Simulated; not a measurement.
**Vibrations at VN3H in C (Fd-3m)**

Aim: the vibrational modes that VN3H brings to C (Fd-3m) at charge 0. Model: a cell of 64 host atoms with 1 site emptied, 3 N put on sites of the host and 1 H added, relaxed beforehand.

**The experiment.** C-H stretch, tentatively VN3H centre: 3107 cm⁻¹ at 300 K, by FTIR microscopy, transmission; sample: CO2-rich single-crystal diamond plates, HPHT treated (“Shift of CO2-I absorption bands in diamond: a pressure or compositional effect  A FTIR mapping study”, 2021, arxiv:2102.00244).

Calculated with an electronic-structure code; plane-wave PAW DFT, LDA; finite-displacement force constants among the atoms nearest to a defect, the others at rest.

### Step 1. Set-up

The cell holds 64 atoms: 60 C, 3 N and 1 H. Cell: a = 7.063 Å, b = 7.063 Å, c = 7.063 Å, α = 90.0°, β = 90.0°, γ = 90.0°. It derives from C (space group Fd-3m). Nearest the centre at fractional (0.500, 0.500, 0.500): H64 at 0.54 Å, C60 at 1.62 Å, N23 at 1.67 Å, N16 at 1.68 Å, N38 at 1.68 Å, C19 at 2.48 Å, C28 at 2.48 Å, C12 at 2.49 Å.

The cell's shortest repeat is 7.1 Å.

### Step 2. Vibrational modes, charge 0

Forces under small displacements give the force constants. A mode that lives on the defect needs only the atoms around it, at up to six displacements each.

The 5 atoms nearest to the defect's starting centre are displaced in turn, the others stay at rest.

Contents of phon.q0/input.yaml:

```yaml
crystal:
  lattice:
    - [7.06345877, 0.0, 0.0]
    - [0.0, 7.06345877, 0.0]
    - [0.0, 0.0, 7.06345877]
  atoms:
    - { symbol: C, position: [0.00040488204, -0.00095569952, -0.00030617772] }
    - { symbol: C, position: [0.00261597446, 0.2496851418, 0.25034547764] }
    - { symbol: C, position: [0.25106120691, 0.00126707812, 0.25033632291] }
    - { symbol: C, position: [0.25104332521, 0.24969676404, 0.00191091758] }
    - { symbol: C, position: [0.12609022189, 0.1247340082, 0.1253841395] }
    - { symbol: C, position: [0.12869616941, 0.37678358349, 0.37744022483] }
    - { symbol: C, position: [0.3781579457, 0.12734255388, 0.3774359592] }
    - { symbol: C, position: [0.37814665848, 0.37679168989, 0.12798489904] }
    - { symbol: C, position: [0.00054561608, -0.00081407571, 0.49977136775] }
    - { symbol: C, position: [-0.00073448783, 0.24875695139, 0.74920229638] }
    - { symbol: C, position: [0.25010386274, -0.00210369859, 0.74920943866] }
    - { symbol: C, position: [0.25184632845, 0.25047660962, 0.50546990859] }
    - { symbol: C, position: [0.1241965427, 0.12283471597, 0.62455767396] }
    - { symbol: C, position: [0.12422270668, 0.37421910089, 0.87624654418] }
    - { symbol: C, position: [0.37555655141, 0.1228543983, 0.87625485817] }
    - { symbol: "N", position: [0.36368208913, 0.36231296861, 0.6370210945] }
    - { symbol: C, position: [0.00054023365, 0.49913293361, -0.00017643475] }
    - { symbol: C, position: [-0.00073354845, 0.74856496501, 0.24939544973] }
    - { symbol: C, position: [0.25182864424, 0.5048171013, 0.25112245693] }
    - { symbol: C, position: [0.25011994458, 0.74855872113, -0.00144794578] }
    - { symbol: C, position: [0.12419227031, 0.62391198872, 0.12347563355] }
    - { symbol: C, position: [0.12422422406, 0.87561438093, 0.37485205139] }
    - { symbol: "N", position: [0.36365153183, 0.63637801432, 0.3629525879] }
    - { symbol: C, position: [0.37557907666, 0.87560482643, 0.12350906385] }
    - { symbol: C, position: [0.00060765818, 0.49920698211, 0.49984947501] }
    - { symbol: C, position: [0.00186104937, 0.74853436616, 0.74918545558] }
    - { symbol: C, position: [0.25135501573, 0.49386767939, 0.74919544235] }
    - { symbol: C, position: [0.25133798894, 0.74855903263, 0.49451345508] }
    - { symbol: C, position: [0.12818930157, 0.62174958719, 0.62239202421] }
    - { symbol: C, position: [0.12557004576, 0.8735726073, 0.87423399311] }
    - { symbol: C, position: [0.37672516542, 0.62268408518, 0.87326785426] }
    - { symbol: C, position: [0.37671199122, 0.87262501238, 0.62332211709] }
    - { symbol: C, position: [0.50048991092, -0.00081366816, -0.0001741292] }
    - { symbol: C, position: [0.50618318756, 0.25048456442, 0.25112438376] }
    - { symbol: C, position: [0.74990804798, -0.00210467464, 0.24940113283] }
    - { symbol: C, position: [0.74992047976, 0.24875037049, -0.00144572995] }
    - { symbol: C, position: [0.62526936625, 0.12283302029, 0.12348110782] }
    - { symbol: "N", position: [0.63774284624, 0.36231657195, 0.36294501734] }
    - { symbol: C, position: [0.87695189007, 0.12285609702, 0.37486107818] }
    - { symbol: C, position: [0.87696959941, 0.3742101754, 0.12350642473] }
    - { symbol: C, position: [0.50056422257, -0.00075671612, 0.49985001794] }
    - { symbol: C, position: [0.49521857429, 0.24997141236, 0.74920285133] }
    - { symbol: C, position: [0.74990632304, 0.00051062882, 0.74918287288] }
    - { symbol: C, position: [0.74990601012, 0.24998747988, 0.49450928472] }
    - { symbol: C, position: [0.62310507016, 0.12682381224, 0.62239483167] }
    - { symbol: C, position: [0.6240277453, 0.3753443483, 0.87327168755] }
    - { symbol: C, position: [0.87494702724, 0.12421861093, 0.87422990416] }
    - { symbol: C, position: [0.8739804977, 0.37535862316, 0.62332092956] }
    - { symbol: C, position: [0.50056522252, 0.49920579157, -0.00010584327] }
    - { symbol: C, position: [0.495217601, 0.74853821809, 0.25064349253] }
    - { symbol: C, position: [0.74992062599, 0.49387196136, 0.25062266705] }
    - { symbol: C, position: [0.74989620316, 0.74854218089, 0.00115150598] }
    - { symbol: C, position: [0.62310595364, 0.62174601705, 0.12747619628] }
    - { symbol: C, position: [0.62403389113, 0.87261010056, 0.37600600882] }
    - { symbol: C, position: [0.87398932834, 0.62268149188, 0.37599745257] }
    - { symbol: C, position: [0.87493755168, 0.87358267998, 0.12486089806] }
    - { symbol: C, position: [0.50201331096, 0.74995928263, 0.75059413702] }
    - { symbol: C, position: [0.75129865224, 0.50064420083, 0.7505969721] }
    - { symbol: C, position: [0.75132122951, 0.74995281237, 0.50129607625] }
    - { symbol: C, position: [0.63289508423, 0.63153740643, 0.63217324274] }
    - { symbol: C, position: [0.62451156374, 0.87515532829, 0.87579191926] }
    - { symbol: C, position: [0.87649775592, 0.62314486758, 0.87579338177] }
    - { symbol: C, position: [0.87651717802, 0.87515252574, 0.62379295582] }
    - { symbol: H, position: [0.54458346613, 0.54325404502, 0.54384367747] }
  host:
    repeats: [2, 2, 2]
    atoms:
      - { symbol: C, position: [0.0, 0.0, 0.0] }
      - { symbol: C, position: [0.0, 0.5, 0.5] }
      # ... 6 more atoms of the perfect host
basis:
  ecutwfc: 420
  xc_grid: 2
hamiltonian:
  xc: lda
kpoints:
  mp_grid: { grid: [1, 1, 1] }
scf:
  occupations: { method: fermi_dirac, width: 0.01 }
  max_iter: 60
output: {}
checkpoint:
  read: "../q0.relax_smeared.run"
  write: "../phon.q0.run"
  compress: false
  write_wavefunctions: false
  write_every: 100000
phonons:
  supercell: [1, 1, 1]
  displaced_sites: [15, 22, 37, 59, 63]
```

The run is started by

```
> dft run input.yaml --threads 4 --pin off --max-ram 7536MiB --backend cpu --events-out ev --progress --plain --runs-dir out
```

Numbers of over 12 decimals in the logs are rounded to 6 here.

Output:

```text
[... repeated set-up lines and file paths are left out, and long positions are rounded to six places ...]
Engine: dft, aarch64-unknown-linux-gnu
Pseudopotentials: kind: paw
Pseudopotential: C, paw, valence charge 4, recommended cutoff 420 eV (normal), C.paw
Pseudopotential: N, paw, valence charge 5, recommended cutoff 420 eV (normal), N.paw
Pseudopotential: H, paw, valence charge 1, recommended cutoff 420 eV (normal), H.paw
Functional definition: SPW92
  exchange = slater_x
  correlation = pw_c
Crystal: 64 atoms, lattice volume = 352.413 Å³
Basis set: ecut = 420 eV, 6931 PW (Γ), exchange–correlation on 96×96×96 points (8 copies of the dense FFT grid, shifted against one another)
Bands: 192, of which v1, the nominal top of the filled ones, is band 128 counted from 1 (127 counted from 0)
Symmetry: 1 space group operations
k-points: 1
Non-local potential: C, projectors of the file, l = 0: 2, l = 1: 2, l = 2: 1
Non-local potential: N, projectors of the file, l = 0: 2, l = 1: 2, l = 2: 1
Non-local potential: H, projectors of the file, l = 0: 2, l = 1: 1
PAW form: soft (Blöchl's): semilocal exchange-correlation on the pseudo side does not see the compensation charge
PAW frozen core: C, regenerated for the run's functional, and the local potential with it (the file was generated under x = pbe(κ = 0.804, μ = 0.219515), c = pbe(β = 0.066725))
PAW frozen core: N, regenerated for the run's functional, and the local potential with it (the file was generated under x = pbe(κ = 0.804, μ = 0.219515), c = pbe(β = 0.066725))
PAW one-centre angular grid: C, 110 points (default); XC on 64 Gauss nodes
PAW one-centre angular grid: N, 110 points (default); XC on 64 Gauss nodes
PAW one-centre angular grid: H, 110 points (default); XC on 64 Gauss nodes
Initial density: read from a saved state, or passed on in memory by an earlier SCF of this step, an earlier step, the calling program or the single point that the run made first
Initial wavefunctions: those read from a saved state, or passed on in memory by an earlier step or the calling program
Functional: x = slater, c = lda
iter 1 solved again at ethr=4.83e-12 eV; its pass at ethr=3.10e-3 eV (dr2=1.24e-8 eV) is discarded
SCF iter   1: F=—  HF=-15708.990908 eV  |F-HF|=—  |Δ(HF+E_count)|=         —  Δρ=2.60e-6  dr2=1.24e-8  ethr=4.83e-12  ⟨swp⟩=3.0  Hψ=543  notcnv=0
preconditioner: auto → Resta (q_TF=auto, 2.587 Å⁻¹)  ε∞=4.3  [insulator: Δε(μ)=3.786 eV  Ē_g=17.404 eV  σ=0.010 eV  W_gap=1.00  n_scr=92 (ndim 8)  ℏωp=31.6 eV  f_vac=0.000  D(μ)=0.00/eV (n_scr^D=0)  ε∞_Penn≈4.3]
SCF iter   2: F=—  HF=-15708.990908 eV  |F-HF|=—  |Δ(HF+E_count)|=   1.28e-9  Δρ=1.40e-6  dr2=3.59e-9  ethr=4.83e-12  ⟨swp⟩=2.0  Hψ=198  notcnv=0
SCF iter   3: F=—  HF=-15708.990908 eV  |F-HF|=—  |Δ(HF+E_count)|=  2.98e-10  Δρ=4.15e-7  dr2=4.85e-10  ethr=1.40e-12  ⟨swp⟩=2.0  Hψ=274  notcnv=0
SCF iter   4: F=-15708.990908 eV  HF=-15708.990908 eV  |F-HF|=7.28e-12  |Δ(HF+E_count)|=  9.82e-11  Δρ=6.33e-8  dr2=9.97e-12  ethr=1.00e-12  ⟨swp⟩=3.0  Hψ=649  notcnv=0
SCF 1 converged in 4 iterations: F = -15708.990908 eV  dr2 = 9.97e-12
[...]
SCF 2 converged in 7 iterations: F = -15708.990778 eV  dr2 = 5.38e-12
[...]
SCF 3 converged in 4 iterations: F = -15708.990784 eV  dr2 = 1.57e-12
[...]
SCF 4 converged in 8 iterations: F = -15708.990780 eV  dr2 = 2.01e-13
[...]
SCF 5 converged in 4 iterations: F = -15708.990786 eV  dr2 = 1.29e-12
[...]
SCF 6 converged in 7 iterations: F = -15708.990778 eV  dr2 = 5.39e-12
[...]
SCF 7 converged in 4 iterations: F = -15708.990783 eV  dr2 = 1.64e-12
[...]
SCF 8 converged in 7 iterations: F = -15708.990772 eV  dr2 = 5.36e-12
[...]
SCF 9 converged in 4 iterations: F = -15708.990789 eV  dr2 = 1.71e-12
[...]
SCF 10 converged in 7 iterations: F = -15708.990772 eV  dr2 = 5.71e-12
[...]
SCF 11 converged in 4 iterations: F = -15708.990789 eV  dr2 = 1.63e-12
[...]
SCF 12 converged in 8 iterations: F = -15708.990782 eV  dr2 = 1.95e-13
[...]
SCF 13 converged in 4 iterations: F = -15708.990784 eV  dr2 = 1.35e-12
[...]
SCF 14 converged in 7 iterations: F = -15708.990858 eV  dr2 = 2.47e-12
[...]
SCF 27 converged in 4 iterations: F = -15708.990786 eV  dr2 = 1.30e-12
[...]
SCF 28 converged in 7 iterations: F = -15708.990774 eV  dr2 = 5.62e-12
[...]
SCF 29 converged in 4 iterations: F = -15708.990787 eV  dr2 = 1.55e-12
[...]
SCF 30 converged in 7 iterations: F = -15708.990779 eV  dr2 = 5.45e-12
[...]
SCF 31 converged in 4 iterations: F = -15708.990782 eV  dr2 = 1.66e-12
SCF converged after 4 iterations
Free energy (F): -15708.990908 eV
Harris-Foulkes:  -15708.990908 eV  (|F-HF|=7.28e-12)
Internal energy: -15708.990908 eV  (E = F + TS)
E sigma→0 (E₀):  -15708.990908 eV
Fermi energy:    15.656054 eV
--- Per-component energies (eV) ---
  E_band       = 1086.913729
  E_kinetic    = 6028.885712
  E_local      = -4295.126332  (includes V_loc(G=0)·N_el)
  E_nonlocal   = 1813.535423
  E_hartree    = 965.666558
  E_xc         = -3100.631962
  E_vxc        = -3866.874426  (∫ρ·V_xc dr)
  E_paw        = -5870.635313  (= ΣΔE_a)
  E_vpaw       = -524.839294  (= ΣTr[D̂ρ^β])
  E_aug_tail   = -0.000480  (compensation charges beyond the density's cutoff)
  E_ewald      = -11254.694596
  E_core_change = 4.010082  (= ΣΔE_core)
  E_smearing   = -0.000000  (= −TS)
  E_closure    = -0.000000  (closes the sum)
  Σ components = -15708.990908   (vs F -15708.990908, Δ=0.00e0)
--- Forces (eV/Å), atoms counted from 1 ---
  atom   1  C      0.00003542     0.00032971     0.00040212
  atom   2  C      0.00067665     0.00030941    -0.00142803
  [... 9 atoms left out ...]
  atom  12  C     -0.00021429     0.00131285    -0.00001061
  [... 3 atoms left out ...]
  atom  16  N     -0.00331949    -0.00331206    -0.00031265
  [... 2 atoms left out ...]
  atom  19  C      0.00077246     0.00038004     0.00084666
  [... 3 atoms left out ...]
  atom  23  N     -0.00114880    -0.00120779    -0.00096439
  [... 3 atoms left out ...]
  atom  27  C     -0.00074098     0.00128667    -0.00030445
  atom  28  C      0.00033741    -0.00124605    -0.00048086
  [... 9 atoms left out ...]
  atom  38  N     -0.00090149    -0.00266653    -0.00066198
  [... 11 atoms left out ...]
  atom  50  C      0.00197625     0.00188588    -0.00264851
  [... 9 atoms left out ...]
  atom  60  C      0.00033499     0.00085612     0.00123400
  [... 3 atoms left out ...]
  atom  64  H     -0.00086425    -0.00164031    -0.00015241
  max |Σ_I F_I| component: 7.61e-7 eV/Å
--- Band table (eV) ---
  k-point 0: bands = ["-8.6581", "-6.9991", "-6.9989", "-6.5176", [... 184 left out ...] "23.9094", "23.9435", "24.0068", "24.0069"]
--- Phonons: 30 displaced members + reference (amplitude 0.0025 Å, Σ member SCF iterations 168) ---
  symmetry images taken by strict's conditions (phonons.symmetry_images: auto; settled by no image being taken that strict refuses)
  force constants formed among 5 of 64 sites (N 15, N 22, N 37, C 59, H 63); the other 59 at rest. The modes move the named sites alone.
  the frequencies, the zero-point energy and the sums are of the block with the acoustic sum rule laid on its rows. Row sums over every site: 2.3e-4 eV/Å² at the most
  transpose residual: 5.9e-5 eV/Å²
  largest component of a force at the reference: 3.3e-3 eV/Å on a named site, 2.6e-3 eV/Å on a site at rest
  frequencies among the named sites at Γ of the cell (cm⁻¹): 680.99 681.01 715.47 866.41 947.75 952.53 952.54 971.75 971.80 980.24 999.02 999.05 1325.64 1325.74 3137.31
  unstable modes among the named sites: 0
  frequencies as built, with no sum rule (cm⁻¹): 680.99 681.02 715.47 866.41 947.75 952.53 952.54 971.75 971.80 980.24 999.02 999.04 1325.65 1325.75 3137.31
  zero-point energy: 1.023318 eV/cell   skipped modes (ω ≤ 0): 0
  not written: the harmonic force-constant file, the file of eigenvectors (these modes' are written with the force constants), the density of states and the dispersion, which are of every site
```

Run time: 40 s. Hardware: 4 threads of Arm Neoverse V1, shared host; peak memory 0.49 GiB; 2.5 min of CPU time.

Frequencies (cm⁻¹): 681, 681, 715, 866, 948, 953, 953, 972, 972, 980, 999, 999, 1326, 1326, 3137.

The highest modes, neighbours within 0.3 cm⁻¹ together, with the atoms that hold the largest share of the mass-weighted motion:

```tsv
mode (cm⁻¹)	modes	mostly on	share
3137	1	H64	0.93
1326	2	H64	0.81
999	2	C60	0.59
980	1	3 N atoms	0.97
972	2	3 N atoms	0.98
953	2	3 N atoms	0.76
948	1	3 N atoms	1.00
866	1	C60	0.85
```

Displacements in the mode at 3137 cm⁻¹, the longest set to 1:

```tsv
atom	x	y	z
H64	0.58	0.58	0.58
C60	-0.05	-0.05	-0.05
```

The same force constants with one atom's mass changed (harmonic; one of equivalent atoms and modes; a selection: the three modes with most weight on each atom were tried, and rows pass where the shift fits the atom's share). 0.113 u is the muon, whose zero-point motion makes the harmonic value poor.

```tsv
atom	mass (u)	new mass (u)	mode (cm⁻¹)	with the new mass (cm⁻¹)	old over new
C60	12.011	13.003	999	981	1.018
C60	12.011	13.003	866	838	1.034
C60	12.011	14.003	866	812	1.066
H64	1.008	0.113	3137	9066	0.346
H64	1.008	2.014	3137	2305	1.361
H64	1.008	2.014	1326	1111	1.194
H64	1.008	3.016	3137	1959	1.601
N23	14.007	15.000	972	962	1.010
```

### Step 3. Outcome

```yaml
atoms_displaced: 5
highest_modes: 3137, 1326 (2 modes), 999 (2 modes), 980 cm⁻¹
highest_mode_lies_on: H64, share 0.93
frequencies_lda_computed_and_measured: 3137 and 3107 cm⁻¹
```

**Reading.** The highest mode among the displaced atoms lies at 3137 cm⁻¹, with a share of 0.93 on H64. In the relaxed cell the nearest neighbours of H64 are C60 at 1.08 Å, N23 at 1.92 Å and N38 at 1.92 Å. The host's own highest mode isn't part of this session. A mode that lies inside the host's spectrum is discrete here only because the far atoms are held, so locality is settled only for modes far above it, such as stretches of hydrogen. Deuterium moves the 3137 cm⁻¹ mode to 2305 cm⁻¹, a ratio of 1.361 against √2 = 1.414 for a hydrogen on a fixed wall. These values are harmonic: anharmonicity lowers a free stretch of hydrogen by some per cent, and for hydrogen in a short hydrogen bond or a bridge it is much larger. Against the measured 3107 cm⁻¹ (arxiv:2102.00244), the nearest computed mode is 3137 cm⁻¹: 30 cm⁻¹ too high (1 %). The measured line is paired with the nearest computed mode by frequency alone. Limits: harmonic modes at zero temperature, the far atoms held, one cell of 64 atoms sampled at the zone centre, and LDA's own bond lengths, which move frequencies by a few per cent.

[Logs are printed without paths, hosts, clocks, repeated set-up lines and the standing remarks that a program may print on its own settings, such as how far it seeks lower states.]

[Hosts, paths, dates, database ids (printed as entryN), source tags and the programs' standing remarks are cut or masked in the printed files.]

[For some hosts the program warned that the k-mesh of the response run may be too coarse for force constants and the static dielectric constant; such warnings are not shown here.]
